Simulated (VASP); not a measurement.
# Basis-set limit of the G₀W₀ gap of zinc-blende AlN from two runs

## Problem

Aluminium nitride in the zinc-blende structure, a metastable relative of the usual wurtzite form, has an indirect gap from Γ to X. Anyone who wants its band edges from G₀W₀, for instance to line them up with another cubic nitride, finds that they drift as empty bands are added, while the cost climbs steeply. Two affordable runs may already show where the drift ends.

Both runs start from the same LDA bands. The number of bands $N$ and the cutoff $E^\chi$ of the plane waves that describe the screening were raised together. Starting structures of one or more of the runs came from the Materials Project. The gap is taken between the band edges on the $\mathbf{k}$-point mesh.

| quantity | symbol | value | unit | origin |
| --- | --- | --- | --- | --- |
| k-point mesh of the calculation | $\mathbf{k}$ | 4×4×4 | – | setting of the run |
| band edges on the mesh: valence top, conduction bottom (fractional k); the true edges may lie off the mesh | $\mathbf{k}_v, \mathbf{k}_c$ | (0, 0, 0), (0.5, 0.5, 0) | – | computed [1] |
| Kohn-Sham gap on the mesh | $E_g^{KS}$ | 3.192 | eV | computed [1] |
| bands, run 1 | $N_1$ | 48 | – | setting of the run |
| screening cutoff, run 1 | $E^\chi_1$ | 100 | eV | setting of the run |
| quasiparticle gap on the mesh, run 1 | $E_{g,1}$ | 4.458 | eV | computed [1] |
| shift of the valence top, run 1 | $\Delta_{v,1}$ | −0.462 | eV | computed [1] |
| bands, run 2 | $N_2$ | 96 | – | setting of the run |
| screening cutoff, run 2 | $E^\chi_2$ | 160 | eV | setting of the run |
| quasiparticle gap on the mesh, run 2 | $E_{g,2}$ | 4.665 | eV | computed [1] |
| shift of the valence top, run 2 | $\Delta_{v,2}$ | −0.753 | eV | computed [1] |
| bands, run 3 | $N_3$ | 176 | – | setting of the run |
| screening cutoff, run 3 | $E^\chi_3$ | 240 | eV | setting of the run |

[1] Computed: VASP 6.6.1, plane waves and PAW, G0W0 on LDA.

1. Derive how the error of a quasiparticle level depends on $N$, and the sign of that error.
2. Find the gap and the shift of the valence top for a complete basis.
3. Predict both quantities for run 3.
4. Find how much of the valence edge's drift survives in the gap, and explain why it doesn't cancel.

## Solution

### The tail of the screened interaction

The Coulomb interaction at wavenumber $G$ is $v=e^2/(\varepsilon_0G^2)$. Screening adds $W^c=v^2\chi$, where $\chi$ is the density response. At large $G$ a struck electron responds as if free and at rest. It takes up the energy $T_G=\hbar^2G^2/2m$, so that for a local electron density $\rho$

$$\chi(G,\omega)=\rho\left[\frac{1}{\hbar\omega-T_G}-\frac{1}{\hbar\omega+T_G}\right],\qquad W^c(G,0)=-\frac{2\rho v^2}{T_G}\propto\frac{1}{G^6}.$$

The static Coulomb hole is half the sum of $W^c(G,0)$ over $G$, with the integrand $-\rho v^2/T_G$. In G₀W₀ the electron under study also recoils into an empty state of energy near $T_G$. The energy denominator is then $-2T_G$ in place of $-T_G$, which halves the term but keeps its power. The part missing beyond a cutoff $G_c$ is

$$-\rho\int_{G_c}^{\infty}\frac{4\pi G^2\,dG}{(2\pi)^3}\,\frac{v^2}{2T_G}
=-\frac{me^4\rho}{2\pi^2\varepsilon_0^2\hbar^2}\int_{G_c}^{\infty}\frac{dG}{G^4}
=-\frac{me^4\rho}{6\pi^2\varepsilon_0^2\hbar^2G_c^3}.$$

In the crystal, $\rho$ becomes the density sampled by state $i$, $\bar\rho_i=\int|\psi_i|^2\rho\,d^3r$. This assumes that the charge varies slowly over a length $1/G_c$.

### From cutoff to number of bands

High empty states are nearly free-electron states. With one orbital per band and $\mathbf{k}$-point, a cell of volume $V$ has

$$N=\frac{V}{(2\pi)^3}\,\frac{4\pi G_c^3}{3}=\frac{VG_c^3}{6\pi^2}\propto VE_c^{3/2}.$$

The missing term is negative, so a truncated level lies too high:

$$\Delta_i(N)=\Delta_{i,\infty}+\frac{b_i}{N},\qquad b_i=\frac{me^4V\bar\rho_i}{36\pi^4\varepsilon_0^2\hbar^2}>0.$$

The Kohn-Sham gap does not depend on $N$. The quasiparticle gap therefore follows $E_g(N)=E_{g,\infty}+b/N$ with $b=b_c-b_v$, the difference between the conduction and valence coefficients.

The law needs $E^\chi\propto N^{2/3}$. Doubling the bands calls for a cutoff about 1.6 times higher, which is the step from 100 to 160 eV. Raising only one of the two would produce a false plateau, set by the one held fixed.

### The complete basis

The variable $1/N$ changes between the runs by

$$\delta x=\frac1{N_1}-\frac1{N_2}=\frac1{48}-\frac1{96}=0.01042.$$

For the gap,

$$b=\frac{E_{g,1}-E_{g,2}}{\delta x}=\frac{4.458-4.665}{0.01042}\ \text{eV}=-19.9\ \text{eV},$$

$$E_{g,\infty}=E_{g,2}-\frac{b}{N_2}=4.665+\frac{19.9}{96}=4.872\ \text{eV}.$$

For the valence top,

$$b_v=\frac{\Delta_{v,1}-\Delta_{v,2}}{\delta x}=\frac{-0.462+0.753}{0.01042}\ \text{eV}=27.9\ \text{eV},$$

$$\Delta_{v,\infty}=\Delta_{v,2}-\frac{b_v}{N_2}=-0.753-\frac{27.9}{96}=-1.04\ \text{eV}.$$

### The third run

With $N_3=176$,

$$E_{g,3}=E_{g,\infty}+\frac{b}{N_3}=4.872-\frac{19.9}{176}=4.759\ \text{eV},$$

$$\Delta_{v,3}=\Delta_{v,\infty}+\frac{b_v}{N_3}=-1.04+\frac{27.9}{176}=-0.881\ \text{eV}.$$

The gap should thus open from run 2 by

$$\delta=E_{g,3}-E_{g,2}=4.759-4.665=0.094\ \text{eV}.$$

### What cancels between the edges

$$\left|\frac{b}{b_v}\right|=\frac{19.9}{27.9}=0.71.$$

The conduction coefficient is $b_c=b+b_v=8.0$ eV. It is positive, as the derivation requires: both edges sink as the basis grows. The valence top consists mainly of nitrogen 2p orbitals and sits where the valence charge is densest. The conduction state at X samples less of that charge and sinks less, so most of the valence drift remains in the gap.

### Comparison with the larger calculation

Run 3 was also carried out in full, at the same G₀W₀ level. It tests the extrapolation in $N$, not the agreement of G₀W₀ with a measured gap.

| quantity | this estimate | held against | unit | estimate less reference |
| --- | --- | --- | --- | --- |
| gap, against run 3 | 4.759 | 4.796 (a) | eV | −0.037 |
| change from run 2 | 0.094 | 0.13 (a) | eV | −0.0360 |
| valence shift of run 3 | −0.881 | −0.937 (a) | eV | +0.056 |

(a) Full calculation, as in [1].

The predicted gap is 0.037 eV too small, and the valence top is predicted 0.056 eV too high. Rounding the valence limit to 0.01 eV accounts for at most about a tenth of the latter. Both quantities moved about 1.4 times as far as predicted, while the ratio of gap drift to valence drift stayed near 0.7. The two-run line gets the division between the edges right and the pace wrong.

Plotted against $1/N$, the drift is steeper between runs 2 and 3 than between runs 1 and 2, which shows that run 1 lies short of the asymptotic range. Two approximations could be responsible:

- **Repeated screening.** This was left out of $\chi$. It weakens the static tail by a fraction of about $|v\chi|=(\hbar\omega_p/T_G)^2$, with $\omega_p^2=\rho e^2/(\varepsilon_0m)$. The sign is right, but at the average valence density, with a plasmon energy of roughly 23 eV, the effect at 100 eV is only some 5 per cent. It is larger where the charge is denser, around nitrogen.
- **Compact nitrogen charge.** The 2p charge is not smooth over $1/G_c$ at the smallest cutoff, and its electrons are not at rest. This too can change the slope at small $N$, but neither its size nor its sign is derived here.

### The input that limits the accuracy

Because $N_2=2N_1$, the limit reduces to

$$E_{g,\infty}=2E_{g,2}-E_{g,1}.$$

The weak input is $E_{g,1}$, because it comes from the run outside the asymptotic range. Each 0.01 eV by which it lies above the asymptotic line lowers the predicted limit by 0.01 eV and the prediction for run 3 by about 0.005 eV.

If the steeper slope between runs 2 and 3 holds from there on, the complete-basis gap lies roughly 0.08 eV above the two-run value of 4.872 eV. That value is better read as a low estimate. Either limit belongs to these PAW potentials and this mesh. The remaining error falls as $1/N$, so halving it takes twice the bands together with a screening cutoff about 1.6 times higher.

Measured cost of this study's runs, whether or not they are used above (VASP, AlN, 2 atoms), all on 4 MPI ranks of AMD EPYC 9R45 (Zen 5), shared host:

| run | level | k-mesh | cutoff | bands | screening cutoff | runs | wall time |
| --- | --- | --- | --- | --- | --- | --- | --- |
| SCF and bands | LDA | 8×8×8 to 12×12×12 | 460 eV to 640 eV | – | – | 4 | 3.6 to 5.8 s each |
| SCF and bands | PBE | 8×8×8 | 460 eV | – | – | 1 | 3.8 s |
| SCF and bands | r2SCAN | 8×8×8 | 460 eV | – | – | 1 | 15 s |
| cell relaxation | LDA | 8×8×8 | 520 eV | – | – | 1 | 2 s |
| SCF | LDA | 4×4×4 to 8×8×8 | 450 eV to 460 eV | – | – | 4 | 0.8 to 1.4 s each |
| SCF and bands | HSE06 | 6×6×6 | 460 eV | – | – | 1 | 2.1 min |
| SCF and bands | PBE0 | 6×6×6 | 460 eV | – | – | 1 | 1.7 min |
| SCF and bands | – | 6×6×6 | 460 eV | – | – | 1 | 1.9 min |
| empty bands | LDA | 4×4×4 | 450 eV | – | – | 3 | 1.4 s each |
| G0W0 | LDA | 4×4×4 | 450 eV | 48 to 176 | 100 eV to 240 eV | 3 | 3.8 to 13 s each |

Each time is that of one step. Some steps read the files of earlier runs, which need not all be listed here.
